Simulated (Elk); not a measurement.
# LiBr (Fm-3m): optical spectra by all-electron TDDFT kernels and BSE, part 2 of 2

Can a cheap TDDFT kernel stand in for the Bethe-Salpeter equation in LiBr (Fm-3m)?

Elk 11.2.3 (patched build); PBE with a scissors shift, linear response and BSE, all-electron APW+lo. Known limits of the many-body steps: not at the basis limit; coarse k mesh; bindings not settled in the k mesh.

So far. Step 8 (Adiabatic LDA kernel): ε(0) = 3.01, tallest peak 9.01 at 9.37 eV. Step 10 (BSE): ε(0) = 3.43, tallest peak 14.0 at 6.61 eV; lowest state 5.851 eV.

### Step 11. BSE, triplet (no exchange term)

Level of this step: Bethe-Salpeter equation on PBE with a scissors shift, all-electron APW+lo (Elk).

Contents of elk.in:

```
tasks
  185
  186
  187

xctype
  20

rgkmax
  8.5

gmaxvr
  18.0

lmaxapw
  10

lmaxo
  8

nxlo
  2

lorbcnd
  .true.

autolinengy
  .true.

tshift
  .false.

ngridk
  4 4 4

vkloff
  0.05 0.15 0.25

nempty
  10

swidth
  0.00551

scissor
  0.06592

gmaxrf
  2.5

wplot
  314 100 0
  0.0 0.5782

optcomp
  1 1
  2 2
  3 3

nvbse
  3

ncbse
  3

hxbse
  .false.

sppath
  './'

avec
  0.0000000000 5.1979751647 5.1979751647
  5.1979751647 0.0000000000 5.1979751647
  5.1979751647 5.1979751647 0.0000000000

atoms
  2
  'Li.in'
  1
  0.0000000000 0.0000000000 0.0000000000
  'Br.in'
  1
  0.5000000000 0.5000000000 0.5000000000
```

The run is started by

```sh
$ OMP_NUM_THREADS=4 elk > log
```

Numbers of over 12 decimals in the logs are rounded to 6 here.

The log of the run:

```text
┌─────────────────────────────────┐
│ Elk code version 11.2.3 started │
└─────────────────────────────────┘

Info(readinput): the functional depends on the density's gradient
 muffin-tin radial points multiplied by    2.00000
 (not where nrmtscf is given)

┌────────────────────┐
│ Current task : 185 │
└────────────────────┘

Info(writehmlbse): setting up BSE Hamiltonian matrix
Info(hmldbse): 1 of 64 k-points
Info(hmldbse): 2 of 64 k-points
[... further progress lines ...]

Info(writehmlbse): BSE Hamiltonian matrix written to HMLBSE.OUT

┌────────────────────┐
│ Current task : 186 │
└────────────────────┘
Info(writeevbse): diagonalising the BSE Hamiltonian matrix

Info(writeevbse):
 BSE eigenvectors and eigenvalues written to EVBSE.OUT
 BSE eigenvalues written to EIGVAL_BSE.OUT

┌────────────────────┐
│ Current task : 187 │
└────────────────────┘

Info(dielectric_bse):
 dielectric tensor written to EPSILON_BSE_ij.OUT
 for components
  i = 1, j = 1
  i = 2, j = 2
  i = 3, j = 3

┌──────────────────┐
│ Elk code stopped │
└──────────────────┘
```

Elapsed: 25 s, on 4 threads of Arm Neoverse V1, shared host; peak memory 0.14 GiB; 1.7 min of CPU time.

The lowest triplet lies at 5.779 eV; without spin-orbit coupling triplets are dark, so no spectrum is read.

### Step 12. BSE, no direct term

Edit elk.in of step 11 so:

```diff
@@ -65,3 +65,3 @@
 
-hxbse
+hdbse
   .false.
```

The run is started by

```sh
$ OMP_NUM_THREADS=4 elk > log
```

The log of the run:

```text
┌─────────────────────────────────┐
│ Elk code version 11.2.3 started │
└─────────────────────────────────┘

Info(readinput): the functional depends on the density's gradient
 muffin-tin radial points multiplied by    2.00000
 (not where nrmtscf is given)

┌────────────────────┐
│ Current task : 185 │
└────────────────────┘

Info(writehmlbse): setting up BSE Hamiltonian matrix
Info(hmlxbse): 1 of 64 k-points
Info(hmlxbse): 2 of 64 k-points
[... further progress lines ...]

Info(writehmlbse): BSE Hamiltonian matrix written to HMLBSE.OUT

┌────────────────────┐
│ Current task : 186 │
└────────────────────┘
Info(writeevbse): diagonalising the BSE Hamiltonian matrix

Info(writeevbse):
 BSE eigenvectors and eigenvalues written to EVBSE.OUT
 BSE eigenvalues written to EIGVAL_BSE.OUT

┌────────────────────┐
│ Current task : 187 │
└────────────────────┘

Info(dielectric_bse):
 dielectric tensor written to EPSILON_BSE_ij.OUT
 for components
  i = 1, j = 1
  i = 2, j = 2
  i = 3, j = 3

┌──────────────────┐
│ Elk code stopped │
└──────────────────┘
```

Wall time 10 s (4 threads); peak memory 0.14 GiB.

ε(0) = 2.80, tallest peak 8.91 at 9.47 eV; lowest state 6.880 eV.

### Step 13. BSE, fewer transitions

Edit elk.in of step 12 so:

```diff
@@ -60,9 +60,6 @@
 nvbse
-  3
+  2
 
 ncbse
-  3
-
-hdbse
-  .false.
+  2
```

The run is started by

```sh
$ OMP_NUM_THREADS=4 elk > log
```

The log of the run:

```text
┌─────────────────────────────────┐
│ Elk code version 11.2.3 started │
└─────────────────────────────────┘

Info(readinput): the functional depends on the density's gradient
 muffin-tin radial points multiplied by    2.00000
 (not where nrmtscf is given)

┌────────────────────┐
│ Current task : 185 │
└────────────────────┘

Info(writehmlbse): setting up BSE Hamiltonian matrix
Info(hmlxbse): 1 of 64 k-points
Info(hmlxbse): 2 of 64 k-points
[... further progress lines ...]

Info(writehmlbse): BSE Hamiltonian matrix written to HMLBSE.OUT

┌────────────────────┐
│ Current task : 186 │
└────────────────────┘
Info(writeevbse): diagonalising the BSE Hamiltonian matrix

Info(writeevbse):
 BSE eigenvectors and eigenvalues written to EVBSE.OUT
 BSE eigenvalues written to EIGVAL_BSE.OUT

┌────────────────────┐
│ Current task : 187 │
└────────────────────┘

Info(dielectric_bse):
 dielectric tensor written to EPSILON_BSE_ij.OUT
 for components
  i = 1, j = 1
  i = 2, j = 2
  i = 3, j = 3

┌──────────────────┐
│ Elk code stopped │
└──────────────────┘
```

The job ended after 24 s (4 threads; peak memory 0.13 GiB; 1.8 min of CPU time).

ε(0) = 2.87, tallest peak 16.6 at 6.61 eV; lowest state 5.886 eV.

### Step 14. BSE, beyond Tamm-Dancoff

Edit elk.in of step 13 so:

```diff
@@ -60,6 +60,9 @@
 nvbse
-  2
+  3
 
 ncbse
-  2
+  3
+
+bsefull
+  .true.
```

The run is started by

```sh
$ OMP_NUM_THREADS=4 elk > log
```

The log of the run:

```text
┌─────────────────────────────────┐
│ Elk code version 11.2.3 started │
└─────────────────────────────────┘

Info(readinput): the functional depends on the density's gradient
 muffin-tin radial points multiplied by    2.00000
 (not where nrmtscf is given)

┌────────────────────┐
│ Current task : 185 │
└────────────────────┘

Info(writehmlbse): setting up BSE Hamiltonian matrix
Info(hmlxbse): 1 of 64 k-points
Info(hmlxbse): 2 of 64 k-points
[... further progress lines ...]

Info(writehmlbse): BSE Hamiltonian matrix written to HMLBSE.OUT

┌────────────────────┐
│ Current task : 186 │
└────────────────────┘
Info(writeevbse): diagonalising the BSE Hamiltonian matrix

Info(writeevbse):
 BSE eigenvectors and eigenvalues written to EVBSE.OUT
 BSE eigenvalues written to EIGVAL_BSE.OUT

┌────────────────────┐
│ Current task : 187 │
└────────────────────┘

Info(dielectric_bse):
 dielectric tensor written to EPSILON_BSE_ij.OUT
 for components
  i = 1, j = 1
  i = 2, j = 2
  i = 3, j = 3

┌──────────────────┐
│ Elk code stopped │
└──────────────────┘
```

The job ended after 57 s (4 threads; peak memory 0.17 GiB; 3.7 min of CPU time).

ε(0) = 3.44, tallest peak 14.1 at 6.61 eV; lowest state 5.851 eV.

### Step 15. BSE, no conduction bands

Edit elk.in of step 14 so:

```diff
@@ -63,6 +63,3 @@
 ncbse
-  3
-
-bsefull
-  .true.
+  0
```

The run is started by

```sh
$ OMP_NUM_THREADS=4 elk > log
```

The log of the run:

```text
┌─────────────────────────────────┐
│ Elk code version 11.2.3 started │
└─────────────────────────────────┘

Info(readinput): the functional depends on the density's gradient
 muffin-tin radial points multiplied by    2.00000
 (not where nrmtscf is given)

┌────────────────────┐
│ Current task : 185 │
└────────────────────┘

Error(genidxbse): invalid number of valence or conduction transition states : 3 0
```

Elapsed: 0.53 s, on 4 threads; peak memory 0.1 GiB.

The run stopped with an error after 0.53 s.

The program's words: Error(genidxbse): invalid number of valence or conduction transition states : 3 0

The fault put into this input: no conduction bands.

### Step 16. The spectra together

All on the shifted 4×4×4 mesh, broadened by 0.15 eV. Times are wall times on 4 threads of Arm Neoverse V1, shared host, good to a factor of about two. BSE times leave out the screening step.

| level | ε(0) | tallest peak (eV) | height | lowest state (eV) | binding (eV) | time |
| --- | --- | --- | --- | --- | --- | --- |
| independent particles | 3.33 | 9.32 | 11.8 | - | - | 1.5 s |
| RPA with local fields | 2.89 | 9.37 | 8.20 | - | - | 3.8 s |
| bootstrap kernel | 3.36 | 7.67 | 15.6 | - | - | 3.9 s |
| adiabatic LDA kernel | 3.01 | 9.37 | 9.01 | - | - | 5.1 s |
| BSE | 3.43 | 6.61 | 14.0 | 5.851 | 1.018 | 33 s |
| BSE, triplet (no exchange term) | - | - | - | 5.779 | 1.091 | 25 s |
| BSE, no direct term | 2.80 | 9.47 | 8.91 | 6.880 | -0.010 | 10 s |
| BSE, fewer transitions | 2.87 | 6.61 | 16.6 | 5.886 | 0.984 | 24 s |
| BSE, beyond Tamm-Dancoff | 3.44 | 6.61 | 14.1 | 5.851 | 1.019 | 57 s |

### Step 17. Outcome

| Property | Result |
| --- | --- |
| PBE gap | 4.94 eV |
| TB09 gap | 6.73 eV (loop not fully converged; the shift rests on it) |
| lowest exciton, BSE | 5.85 eV (not settled in the k mesh) |
| kernel nearest to BSE | bootstrap kernel |

What this shows: Judged by the weight under ε₂ up to 1 eV above the direct gap, bootstrap kernel comes nearest to BSE (66 % of it); the others hold 23 % (independent particles), 21 % (adiabatic LDA kernel) and 21 % (RPA with local fields). BSE puts the lowest exciton at 5.85 eV, 1.02 eV under the least direct gap on this mesh; one mesh cell's Coulomb term is 1.02 eV, so the binding is not shown settled. Local fields lower ε(0) from 3.33 to 2.89. BSE gives 3.43 from its narrow window of bands, against 2.80 without the direct term. No kernel puts its tallest peak under the direct gap; smaller peaks under it are not judged by this test. The variant «triplet (no exchange term)» moves the lowest state by −0.073 eV. The variant «no direct term» moves the lowest state by +1.029 eV. The variant «fewer transitions» moves the lowest state by +0.034 eV. The variant «beyond Tamm-Dancoff» moves the lowest state by under 1 meV. The mesh is coarse, so peak shapes are jagged and only trends between levels carry over. The shifted mesh breaks the symmetry, so axes that should agree can differ.

[Paths, hosts, dates, memory and timing lines, banners, echoed tables and standing remarks are left out of the program output.]

[Logs are printed without paths, hosts, clocks, repeated set-up lines and the standing remarks that a program may print on its own settings, such as how far it seeks lower states.]

[Runs of the session that timed out or met a known fault of the program may be left out.]

[Hosts, paths, dates, database ids (printed as entryN), source tags and the programs' standing remarks are cut or masked in the printed files.]
